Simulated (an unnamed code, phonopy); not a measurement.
# How Yb (Fm-3m) expands on warming, part 2 of 2

Wanted: α(T), C_P(T) and B(T) of Yb in the quasi-harmonic approximation.

unnamed code; DFT PBE, scalar-relativistic, plane waves, PAW.

So far. Step 2 (A first coarse run): The start is under -2.1 GPa at this level and looks like an insulator or semiconductor on this mesh. Step 5 (Tight relaxation): The residual pressure is -2.3e-4 GPa, small enough for phonons. The relaxed cell has a = 5.224 Å (conventional setting).

**7. The quasi-harmonic study (continued)**

The expansion coefficient by temperature; values in 1e-6/K:

```
temperature (K)  volume  principal 1
              0       0            0
             50    43.8         14.6
            100    55.9         18.6
            200    61.7         20.6
            250    63.3         21.1
            298    64.7         21.6
            300    64.7         21.6
            350    66.2         22.1
            450    70.2         23.4
            500    73.2         24.4
            550    76.9         25.6
            600    81.3         27.1
            650    86.3         28.8
            700    91.7         30.6
            800     103         34.4
            850     109         36.3
            900     115         38.2
            950     120         40.1
           1000     126         41.9
           1100     136         45.2
           1150     140         46.7
           1200     144         48.1
```

At 298 K the volume expansion is 64.7 × 10⁻⁶/K and B_T is 18.3 GPa. The q-mesh is coarse, so this is a first estimate. The program raised the cutoff to 487.2 eV by itself: with no cutoff typed, the study takes about 1.16 times the default for its relaxations and scales it with the volume for the phonons.

**8. Quasi-harmonic fit by phonopy**

This step: DFT PBE, scalar-relativistic, plane waves, PAW (phonopy 4.10.0).

Numbers from this step:

```yaml
volume_expansion_coefficient_at_300_k: 64.65 1e-6/K
isothermal_bulk_modulus_at_300_k: 18.44 GPa
c_p_at_300_k: 26.12 J/mol-atom/K
grueneisen_parameter_at_300_k: 1.052
```

The energy (each curve on its own zero) by volume; values in meV/atom:

```
volume (Å³/atom)  static  F at 0 K  F at 300 K  F at 1200 K
           35.65       0      0.29        4.43         21.3
           36.19    0.49      0.67         3.8         16.6
           36.57     1.4      1.51        3.92         13.8
           37.51    5.51      5.49        6.07         8.51
           38.48    12.2      12.1        10.7         5.23
           39.47    21.4      21.2        17.8         3.89
           40.49    32.9      32.6        27.1          4.4
```

Phonopy-qha, vinet fit of F(V) at each temperature. Qha vinet, by row:

```
T (K)  fitted volume (Å³/atom)  alpha_V (1e-6/K)  B_T (GPa)  C_P (J/mol-atom/K)  Grueneisen
  100                    35.84             54.29      19.56               24.13      0.9866
  150                    35.94             58.96      19.31               25.01        1.02
  200                    36.05             61.32      19.03               25.43       1.034
  250                    36.16             63.08      18.74               25.77       1.044
  300                    36.28             64.65      18.44               26.12       1.052
  350                     36.4             66.28      18.12               26.54       1.061
  400                    36.52              68.2      17.78               27.14       1.074
  450                    36.65             70.65      17.43               28.02       1.093
  500                    36.78              73.8      17.06                29.2       1.121
  550                    36.92             77.72      16.68               30.68       1.158
  600                    37.07             82.33      16.27               32.35       1.201
  650                    37.22             87.49      15.85               34.13       1.248
  700                    37.39             93.03      15.41               35.96       1.296
  750                    37.57             98.77      14.96               37.78       1.342
  800                    37.76             104.6      14.51               39.56       1.385
  850                    37.97             110.2      14.06               41.28       1.422
  900                    38.18             115.7      13.62               42.92       1.454
  950                    38.41             120.8      13.19               44.46       1.479
 1000                    38.65             125.5      12.77               45.89       1.497
 1050                    38.89             129.8      12.37               47.21       1.509
 1100                    39.15             133.6      11.99               48.42       1.515
 1150                    39.42               137      11.63               49.52       1.517
```

The volume expansion coefficient by temperature; values in 1e-6/K:

```
temperature (K)  phonopy-qha, Vinet  unnamed's own study
            100                54.3                55.9
            150                59.0                59.6
            200                61.3                61.7
            250                63.1                63.3
            300                64.7                64.7
            350                66.3                66.2
            400                68.2                67.9
            450                70.7                70.2
            500                73.8                73.2
            550                77.7                76.9
            600                82.3                81.3
            650                87.5                86.3
            700                93.0                91.7
            750                98.8                97.3
            800                 105                 103
            850                 110                 109
            900                 116                 115
            950                 121                 120
           1000                 126                 126
           1050                 130                 131
           1100                 134                 136
           1150                 137                 140
```

The fit gives a volume expansion of 64.7 × 10⁻⁶/K at 300 K, against 64.7 at 298 K from the study itself, whose static fit uses more cells.

**9. The quasi-harmonic study, q-mesh 4×4×4**

This step: DFT PBE, scalar-relativistic, plane waves, PAW (unnamed code).

input.yaml

```yaml
crystal:
  lattice:
    - [0.0, 2.6117915783, 2.6117915783]
    - [2.6117915783, 0.0, 2.6117915783]
    - [2.6117915783, 2.6117915783, 0.0]
  atoms:
    - { symbol: Yb, position: [0.0, 0.0, 0.0] }
kpoints:
  mp_grid: { grid: [16, 16, 16] }
hamiltonian:
  xc: pbe
scf:
  occupations: { method: gaussian, width: 0.1 }
output:
  eigenvalues: true
phonons:
  method: dfpt
  qmesh: [4, 4, 4]
  temperatures: { t_max: 1200.0, t_step: 50 }
  thermal_expansion: {}
```

On the command line:

```console
$ dft run input.yaml --threads 4 --pin off --max-ram 8192MiB --backend cpu --events-out ev --progress --plain --runs-dir out
```

Run time: 47 min. Hardware: 4 threads of Arm Neoverse V2, shared host; peak memory 5.2 GiB.

The run was cut off at its time limit.

**10. Outcome**

| Quantity | Value |
| --- | --- |
| settings of these figures | PBE, 487.2 eV, k 16×16×16, q 2×2×2 |
| volume expansion coefficient at 298 K | 64.68 1e-6/K |
| C_P at 298 K | 25.99 J/mol-atom/K |
| entropy at 298 K | 56.77 J/mol-atom/K |
| isothermal bulk modulus at 298 K | 18.34 GPa |
| Grüneisen parameter at 298 K | 1.016 |
| volume at 298 K | 36.28 Å³/atom |
| principal linear expansion coefficients at 298 K | 21.56, 21.56, 21.56 1e-6/K |

What this shows: Near room temperature Yb expands by 64.7 × 10⁻⁶/K in volume by PBE, with C_P = 26.0 J/(mol K) per mole of atoms and B_T = 18.3 GPa. The q-mesh is coarse, and the expansion can converge slowly with it. C_P at room temperature is 104 % of the classical 3R an atom. The log notes that a few bands missed the eigensolver's threshold in the phonon runs. The cell of these runs is 14 % smaller in volume than the database cell; frequencies and all that rests on them shift with it.

[Logs are printed without paths, hosts, clocks, repeated set-up lines and the standing remarks that a program may print on its own settings, such as how far it seeks lower states.]

[Hosts, paths, dates, database ids (printed as entryN), source tags and the programs' standing remarks are cut or masked in the printed files.]

[A step with changed settings may run another functional than the one named; its input shows which.]

[Pressures of single members of a volume series are the stress at the run's cutoff; with an incomplete basis they can lie off −dE/dV of the same runs, and they are not shown converged.]
